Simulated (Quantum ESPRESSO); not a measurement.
# Ti K-edge XANES of MgTi2O4 (I-4m2)

Aim: the near-edge shape at the Ti K edge of MgTi2O4 (I-4m2), and what the core hole does to it.

Program: Quantum ESPRESSO 7.5. Level of theory: X-ray absorption near-edge structure, plane-wave PAW PBEsol, one-electron final states by a Lanczos continued fraction. Results are calculated unless marked as measured.

## (1) The starting structure

The structure is tetragonal, space group I-4m2 (No. 119). The conventional cell has a = 4.115 Å, b = 4.115 Å, c = 8.465 Å, α = 90.00°, β = 90.00°, γ = 90.00°. Ti has 6 O at 2.06 to 2.12 Å nearest. Nearest to Ti lie 6 O at 2.06 to 2.07 Å. Mg has 6 O at 2.06 to 2.11 Å nearest. Nearest to O lie 3 Ti at 2.06 to 2.12 Å and 1 Mg at 2.11 Å. Nearest to O lie 3 Ti at 2.06 to 2.07 Å and 2 Mg at 2.06 Å. Farther neighbours and most contacts between anions are not listed.

## (2) The field without a hole

The ground state comes first: it tells whether the system has a gap, which decides how the excited electron is treated.

Input file scf.in:

```
&control
   calculation='scf', prefix='x', pseudo_dir='../pp', outdir='tmp', tprnfor=.true.
/
&system
   ibrav=0, nat=7, ntyp=4, nbnd=26
   ecutwfc=58, ecutrho=430
   occupations='smearing', smearing='mv', degauss=0.015
/
&electrons
   conv_thr=7.0e-08, electron_maxstep=120
   mixing_beta=0.5
/
ATOMIC_SPECIES
Ti3 1.0 Ti.pbesol-nx-kjpaw.UPF
Ti4 1.0 Ti.pbesol-nx-kjpaw.UPF
Mg 1.0 Mg.pbesol-spnl-kjpaw.UPF
O 1.0 O.pbesol-n-kjpaw.UPF
CELL_PARAMETERS angstrom
  -2.05745379 2.05745379 4.23228922
  2.05745379 -2.05745379 4.23228922
  2.05745379 2.05745379 -4.23228922
ATOMIC_POSITIONS crystal
Ti3  0.75000000 0.25000000 0.50000000
Ti4  0.50000000 0.50000000 0.00000000
Mg   0.25000000 0.75000000 0.50000000
O    0.00039750 0.50039750 0.50000000
O    0.25489300 0.25489300 0.00000000
O    0.49960250 0.99960250 0.50000000
O    0.74510700 0.74510700 0.00000000
K_POINTS automatic
9 9 9 0 0 0
```

Input file Ti.pbesol-nx-kjpaw.ld1.in:

```
&input
   title='Ti', zed=22., rel=1, iswitch=3, dft='PBESOL',
   config='[Ar] 4s2 4p0 3d2'
/
&inputp
   file_pseudopw='Ti.pbesol-nx-kjpaw.UPF', author='',
   lpaw=.true.,
   pseudotype=3,
   lloc=-1,
   rcloc=2.55,
   which_augfun='PSQ',
   rmatch_augfun_nc=.true.,
   nlcc=.true.,
   new_core_ps=.true.,
   rcore=1.3,
   tm=.true.,
   lgipaw_reconstruction=.true., use_paw_as_gipaw=.true.
/
6
4S  1  0  2.00  0.00  2.00  2.75  0.0
4S  1  0  0.00  3.00  2.00  2.75  0.0
4P  2  1  0.00  0.00  2.00  2.75  0.0
4P  2  1  0.00  3.00  2.00  2.75  0.0
3D  3  2  2.00  0.00  1.20  2.30  0.0
3D  3  2  0.00  0.30  1.20  2.30  0.0
```

Input file Mg.pbesol-spnl-kjpaw.ld1.in:

```
&input
   title='Mg', zed=12., rel=1, iswitch=3, dft='PBESOL',
   config='[Ne] 3s2.0 3p0 3d-1'
/
&inputp
   file_pseudopw='Mg.pbesol-spnl-kjpaw.UPF', author='',
   lpaw=.true.,
   pseudotype=3,
   lloc=2,
   which_augfun='PSQ',
   rmatch_augfun_nc=.true.,
   nlcc=.true.,
   new_core_ps=.true.,
   rcore=0.5,
   tm=.true.,
   lgipaw_reconstruction=.true., use_paw_as_gipaw=.true.
/
5
2S  1  0  2.00  0.00  0.70  1.40  0.0
3S  2  0  2.00  0.00  0.70  1.40  0.0
2P  2  1  6.00  0.00  0.90  1.30  0.0
2P  2  1  0.00 -3.05  0.90  1.30  0.0
3D  3  2  0.00  1.00  1.20  1.20  0.0
```

Input file O.pbesol-n-kjpaw.ld1.in:

```
&input
   title='O', zed=8., rel=1, iswitch=3, dft='PBESOL',
   config='[He] 2s2 2p4'
/
&inputp
   file_pseudopw='O.pbesol-n-kjpaw.UPF', author='',
   lpaw=.true.,
   pseudotype=3,
   lloc=-1,
   rcloc=1.1,
   which_augfun='PSQ',
   rmatch_augfun_nc=.true.,
   nlcc=.true.,
   new_core_ps=.true.,
   rcore=0.7,
   tm=.true.,
   lgipaw_reconstruction=.true., use_paw_as_gipaw=.true.
/
4
2S  1  0  2.00  0.00  1.00  1.30  0.0
2S  1  0  0.00  1.00  1.00  1.30  0.0
2P  2  1  4.00  0.00  0.90  1.35  0.0
2P  2  1  0.00  0.05  0.90  1.35  0.0
```

Run with:

```sh
OMP_NUM_THREADS=1 mpirun --oversubscribe --bind-to none -np 4 pw.x -nk 4 -in scf.in > scf.out
```

What it wrote:

```text
     [... banner and references ...]
using ibrav=0 with symmetry is DISCOURAGED, use correct ibrav instead

     G-vector sticks info
     --------------------

     Using Slab Decomposition

     bravais-lattice index     =            0
     lattice parameter (alat)  =       9.7056  a.u.
     unit-cell volume          =     483.6065 (a.u.)^3
     number of atoms/cell      =            7
     number of atomic types    =            4
     number of electrons       =        42.00
     number of Kohn-Sham states=           26
     kinetic-energy cutoff     =      58.0000  Ry
     charge density cutoff     =     430.0000  Ry
     scf convergence threshold =      7.0E-08
     mixing beta               =       0.5000
     number of iterations used =            8  plain     mixing
     Exchange-correlation= SLA  PW   PSX  PSC
                           (   1   4  10   8   0   0   0)

     celldm(1)=   9.705635  celldm(2)=   0.000000  celldm(3)=   0.000000
     celldm(4)=   0.000000  celldm(5)=   0.000000  celldm(6)=   0.000000

     crystal axes: (cart. coord. in units of alat)
               a(1) = (  -0.400595   0.400595   0.824044 )
               a(2) = (   0.400595  -0.400595   0.824044 )
               a(3) = (   0.400595   0.400595  -0.824044 )

     reciprocal axes: (cart. coord. in units 2 pi/alat)
               b(1) = ( -0.000000  1.248145  0.606764 )
               b(2) = (  1.248145 -0.000000  0.606764 )
               b(3) = (  1.248145  1.248145  0.000000 )

     PseudoPot. #1 for Ti:     Pseudo is Projector augmented-wave + core cor, Zval =  4.0

     PseudoPot. #2 for Ti:     Pseudo is Projector augmented-wave + core cor, Zval =  4.0

     PseudoPot. #3 for Mg:     Pseudo is Projector augmented-wave + core cor, Zval = 10.0

     ../pp/O.pbesol-n-kjpaw.UPF
     Pseudo is Projector augmented-wave + core cor, Zval =  6.0
     Shape of augmentation charge: PSQ
     Using radial grid of 1095 points,  4 beta functions with:
                l(1) =   0
                l(2) =   0
                l(3) =   1
                l(4) =   1
     Q(r) pseudized with 0 coefficients

     atomic species   valence    mass     pseudopotential
     Ti3               4.00     1.00000     Ti( 1.00)
     Ti4               4.00     1.00000     Ti( 1.00)
     Mg               10.00     1.00000     Mg( 1.00)
     O                 6.00     1.00000     O ( 1.00)

      8 Sym. Ops. (no inversion) found

   Cartesian axes

     site n.     atom                  positions (alat units)
         1        Ti3    tau(   1) = (  -0.0000000   0.4005945   0.4120219  )
         2        Ti4    tau(   2) = (   0.0000000   0.0000000   0.8240437  )
         3        Mg     tau(   3) = (   0.4005945  -0.0000000   0.4120219  )
         4        O      tau(   4) = (   0.4005945  -0.0000000   0.0006551  )
         5        O      tau(   5) = (  -0.0000000  -0.0000000   0.4200860  )
         6        O      tau(   6) = (   0.4005945   0.0000000   0.8233886  )
         7        O      tau(   7) = (  -0.0000000  -0.0000000   1.2280015  )

     number of k points=    75  Marzari-Vanderbilt smearing, width (Ry)=  0.0150
                       cart. coord. in units 2pi/alat
        k(    1) = (   0.0000000   0.0000000   0.0000000), wk =   0.0027435
        k(    2) = (   0.1386828   0.1386828   0.0000000), wk =   0.0109739
        k(    3) = (   0.2773655   0.2773655   0.0000000), wk =   0.0109739
        k(    4) = (   0.4160483   0.4160483   0.0000000), wk =   0.0109739
        k(    5) = (   0.5547311   0.5547311   0.0000000), wk =   0.0109739
[...]
k(   73) = (   0.1386828   0.9707793  -0.0000000), wk =   0.0219479
        k(   74) = (   0.0000000   0.0000000   0.5393457), wk =   0.0054870
        k(   75) = (  -0.0000000   1.1094621  -0.0000000), wk =   0.0109739

     Dense  grid:    72933 G-vectors     FFT dimensions: (  72,  72,  72)

     Smooth grid:    28975 G-vectors     FFT dimensions: (  48,  48,  48)

     Initial potential from superposition of free atoms

     starting charge      41.9963, renormalised to      42.0000
     Starting wfcs are   39 randomized atomic wfcs
     Checking if some PAW data can be deallocated...

     per-process dynamical memory:   101.4 Mb

     Self-consistent Calculation

     iteration #  1     ecut=    58.00 Ry     beta= 0.50
     Davidson diagonalization with overlap
     ethr =  1.00E-02,  avg # of iterations =  2.0

     total energy              =    -476.29642996 Ry
     estimated scf accuracy    <       1.94290776 Ry

     iteration #  2     ecut=    58.00 Ry     beta= 0.50
     Davidson diagonalization with overlap
     ethr =  4.63E-03,  avg # of iterations =  4.7

     total energy              =    -476.77980627 Ry
     estimated scf accuracy    <       2.26651436 Ry

     iteration #  3     ecut=    58.00 Ry     beta= 0.50
     Davidson diagonalization with overlap
     ethr =  4.63E-03,  avg # of iterations =  1.2

     total energy              =    -477.20813590 Ry
     estimated scf accuracy    <       0.21856055 Ry

     iteration #  4     ecut=    58.00 Ry     beta= 0.50
     Davidson diagonalization with overlap
     ethr =  5.20E-04,  avg # of iterations =  5.3

     total energy              =    -477.31448173 Ry
     estimated scf accuracy    <       0.19279107 Ry

     iteration #  5     ecut=    58.00 Ry     beta= 0.50
     Davidson diagonalization with overlap
     ethr =  4.59E-04,  avg # of iterations =  1.4

     total energy              =    -477.31539139 Ry
     estimated scf accuracy    <       0.04220817 Ry

[...]
total energy              =    -477.33211639 Ry
[...]
iteration # 17     ecut=    58.00 Ry     beta= 0.50
     Davidson diagonalization with overlap
     ethr =  1.82E-09,  avg # of iterations =  1.9

     total energy              =    -477.33211644 Ry
     estimated scf accuracy    <       0.00000407 Ry

     iteration # 18     ecut=    58.00 Ry     beta= 0.50
     Davidson diagonalization with overlap
     ethr =  1.82E-09,  avg # of iterations =  1.1

     total energy              =    -477.33211514 Ry
     estimated scf accuracy    <       0.00000386 Ry

     iteration # 19     ecut=    58.00 Ry     beta= 0.50
     Davidson diagonalization with overlap
     ethr =  1.82E-09,  avg # of iterations =  5.4

     End of self-consistent calculation

          k = 0.0000 0.0000 0.0000 (  3595 PWs)   bands (ev):

   -65.8017 -32.7680 -32.7680 -32.7271 -11.2786 -10.2904  -9.6026  -9.0958
     2.7429   2.7429   2.8527   3.8837   4.2537   4.2674   4.2674   4.9487
     4.9487   6.1751   6.6594   6.6594   8.5182   9.5757   9.5757  10.2498
    10.7969  10.7970

     [... bands of 74 further k-points ...]

     the Fermi energy is     9.5758 ev

!    total energy              =    -477.33211576 Ry
     total all-electron energy =     -4412.215182 Ry
     estimated scf accuracy    <       0.00000002 Ry
     smearing contrib. (-TS)   =       0.00006331 Ry
     internal energy E=F+TS    =    -477.33217906 Ry

     The total energy is F=E-TS. E is the sum of the following terms:
     one-electron contribution =    -126.03382084 Ry
     hartree contribution      =      87.47448889 Ry
     xc contribution           =     -87.54430077 Ry
     ewald contribution        =    -175.81481762 Ry
     one-center paw contrib.   =    -175.41372873 Ry

     convergence has been achieved in  19 iterations

     Forces acting on atoms (cartesian axes, Ry/au):

     atom    1 type  1   force =     0.00000000    0.00000000    0.00000000
     atom    2 type  2   force =     0.00000000    0.00000000    0.00000000
     atom    3 type  3   force =     0.00000000   -0.00000000    0.00000000
     atom    4 type  4   force =     0.00000000    0.00000000   -0.00179043
     atom    5 type  4   force =    -0.00000000    0.00000000    0.00169071
     atom    6 type  4   force =    -0.00000000   -0.00000000    0.00179043
     atom    7 type  4   force =     0.00000000    0.00000000   -0.00169071

     Total force =     0.003483     Total SCF correction =     0.000114

     XML data file, charge density, pseudopotentials, collected wavefunctions

=------------------------------------------------------------------------------=
   JOB DONE.
=------------------------------------------------------------------------------=
```

Run time: 87 s. Hardware: 4 MPI ranks of Intel Xeon Platinum 8488C (Sapphire Rapids), shared host; peak memory 0.21 GiB; 5.7 min of CPU time.

Absorbing atoms carry a label of their own (element plus a letter or digit), as the spectrum program needs them as separate species.

The mesh shows no gap, so the system is treated as a metal and the core electron is put at the Fermi level (neutral cell).

## (3) Spectrum without a core hole, Ti atom 1

Without a hole the spectrum is the empty density of states of the right symmetry on the absorber, weighted by matrix elements. It needs only the small cell and serves as the baseline.

The absorber has 4 O at 2.06 Å and 2 O at 2.12 Å (distorted octahedral, site symmetry -4m2).

Input file xspectra.in:

```
&input_xspectra
   calculation='xanes_dipole', edge='K'
   prefix='x', outdir='tmp', xiabs=1, xe0=9.5758
   xonly_plot=.false., x_save_file='xanes.sav'
   xniter=3000, xcheck_conv=20, xerror=0.005
   xcoordcrys=.false., xepsilon(1)=1, xepsilon(2)=0, xepsilon(3)=0
/
&plot
   xnepoint=413, xemin=-10, xemax=45, terminator=.true., cut_occ_states=.true.
   xgamma=0.4
/
&pseudos
   filecore='../Ti.wfc'
/
&cut_occ
   cut_desmooth=0.1, cut_stepl=0.05, cut_stepu=0.05, cut_ierror=1e-5
/
8 8 8 0 0 0
```

Run with:

```sh
OMP_NUM_THREADS=1 mpirun --oversubscribe --bind-to none -np 4 xspectra.x -nk 4 -in xspectra.in > xspectra.out
```

What it wrote:

```text
     [... banner and references ...]
Reading input_file

     calculation: xanes_dipole

     xepsilon  [cartesian coordinates]:   1.000000   0.000000   0.000000

     xonly_plot: FALSE
        => complete calculation: Lanczos + spectrum plot

     filecore (core-wavefunction file): ../Ti.wfc

     main plot parameters:
        cut_occ_states: TRUE
        gamma_mode:  constant
        -> using xgamma [eV]:  0.40
        xemin [eV]: -10.00
        xemax [eV]:  45.00
        xnepoint:  413
        xe0 [eV]:   9.575800 (energy zero read in input file)

[...]
Results of STEP 1 successfully written in x_save_file
     x_save_file name:
     ->  xanes.sav
     x_save_file version:  2

     ... End STEP 1 ...

     ... Begin STEP 2 ...

     The spectrum is calculated using the following parameters:
        xe0 [eV]:    9.5758
        the occupied states are elimintate from the spectrum
        xemin [eV]: -10.00
        xemax [eV]:  45.00
        xnepoint:  413
        constant broadening parameter [eV]:    0.400
        Core level energy [eV]:  -4966.
         (from electron binding energy of neutral atoms in X-ray data booklet)

     Cross-section successfully written in xanes.dat

     ... End STEP 2 ...

                                END JOB XSpectra
```

Run time: 6.9 min. Hardware: 4 MPI ranks; peak memory 0.15 GiB; 28 min of CPU time.

The Ti K spectrum, Ti atom 1, no core hole (energy from the energy zero of the input (xe0, at the border of filled and empty states); intensity scaled to a mean of 1 over the first 20 eV; the points at xe0, where the cut of filled states can leave a spike, are interpolated; polarised curves are means over the symmetry-equivalent atoms):

```tsv
E (eV)	isotropic	ε ⊥ c	ε ∥ c
-2.0	0.02	0.02	0.02
-1.0	0.02	0.02	0.02
0.0	0.03	0.03	0.03
1.0	0.05	0.06	0.04
2.0	0.10	0.12	0.05
3.0	0.18	0.23	0.06
4.0	0.17	0.21	0.09
5.0	0.17	0.18	0.17
6.0	0.41	0.44	0.34
7.0	0.61	0.56	0.73
8.0	0.71	0.53	1.08
9.0	0.74	0.60	1.03
10.0	0.85	0.90	0.75
11.0	1.10	1.13	1.04
12.0	0.78	0.65	1.06
13.0	0.73	0.74	0.72
14.0	0.89	0.84	0.99
15.0	1.11	1.07	1.18
16.0	1.99	1.83	2.32
17.0	3.03	2.66	3.77
18.0	3.20	3.42	2.78
19.0	2.48	2.43	2.60
20.0	1.83	2.07	1.35
21.0	1.50	1.69	1.11
22.0	1.17	1.20	1.11
23.0	0.79	0.81	0.76
24.0	0.78	0.75	0.83
25.0	0.97	1.06	0.79
26.0	1.23	1.44	0.81
27.0	1.27	1.43	0.94
28.0	1.49	1.61	1.26
29.0	1.56	1.68	1.33
30.0	1.68	1.74	1.54
31.0	1.66	1.68	1.61
32.0	1.48	1.62	1.22
```

Main maxima below 30 eV (height): 10.8 eV (1.14), 18.2 eV (3.22) and 26.6 eV (1.33). A K edge sees empty p states. The first eV above the zero hold little dipole weight, as the lowest empty bands are of d character; the main edge, of 4p character, rises through 0.6 near 7 eV above the zero.

## (4) Another broadening

The final state's lifetime shortens with energy, so measured features broaden above the edge; the saved Lanczos coefficients are redrawn with a width that grows.

Input file xspectra_plot.in:

```
&input_xspectra
   calculation='xanes_dipole', edge='K'
   prefix='x', outdir='tmp', xiabs=1, xe0=9.5758
   xonly_plot=.true., x_save_file='xanes.sav'
   xniter=3000, xcheck_conv=20, xerror=0.005
   xcoordcrys=.false., xepsilon(1)=1, xepsilon(2)=0, xepsilon(3)=0
/
&plot
   xnepoint=413, xemin=-10, xemax=45, terminator=.true., cut_occ_states=.true.
   gamma_mode='variable', gamma_energy(1)=4, gamma_energy(2)=25, gamma_value(1)=0.47, gamma_value(2)=4
/
&pseudos
   filecore='../Ti.wfc'
/
&cut_occ
   cut_desmooth=0.1, cut_stepl=0.05, cut_stepu=0.05, cut_ierror=1e-5
/
8 8 8 0 0 0
```

Run with:

```sh
OMP_NUM_THREADS=1 xspectra.x -in xspectra_plot.in > xspectra_plot.out
```

What it wrote:

```text
     [... banner and references ...]
Reading input_file
     -------------------------------------------------------------------------

     calculation: xanes_dipole

     xonly_plot: TRUE
        => only the spectrum plot

     main plot parameters:
        cut_occ_states: TRUE
        gamma_mode:  variable
        -> first, constant up to point ( 4.00, 0.47) [eV]
        -> then, linear up to point (25.00, 4.00) [eV]
        -> finally, constant up to xemax
        xemin [eV]: -10.00
        xemax [eV]:  45.00
        xnepoint:  413
[...]
xemin [eV]: -10.00
        xemax [eV]:  45.00
        xnepoint:  413
        energy-dependent broadening parameter:
         -> first, constant up to point ( 4.00, 0.47) [eV]
         -> then, linear up to point (25.00, 4.00) [eV]
         -> finally, constant up to xemax
        Core level energy [eV]:  -4966.
         (from electron binding energy of neutral atoms in X-ray data booklet)

     Cross-section successfully written in xanes.dat

     -------------------------------------------------------------------------
                                END JOB XSpectra
     -------------------------------------------------------------------------
[key lines of the parts left out:]
Fermi level [eV]:   9.9396
```

Run time: 17 s. Hardware: 1 MPI rank; peak memory 0.07 GiB.

With a Lorentzian half width 0.47 eV up to 4 eV, rising linearly to 4 eV at 25 eV, the maxima are 17.6 eV (2.12) and 29.2 eV (1.45).

[end of part 1 of 4]

[Banner, clock and machine lines of the logs are left out without a mark of their own.]

[Logs are printed without paths, hosts, clocks, repeated set-up lines and the standing remarks that a program may print on its own settings, such as how far it seeks lower states.]

[Hosts, paths, dates, database ids (printed as entryN), source tags and the programs' standing remarks are cut or masked in the printed files.]

[Lists of maxima count a maximum above −3 eV only where it reaches 4 % of the highest in the window and stands out from its surroundings by 2 % of it (1.5 % where it reaches 55 %); shoulders and weaker maxima are passed over, and of the rest the first, up to two pre-edge ones and the few strongest are named.]
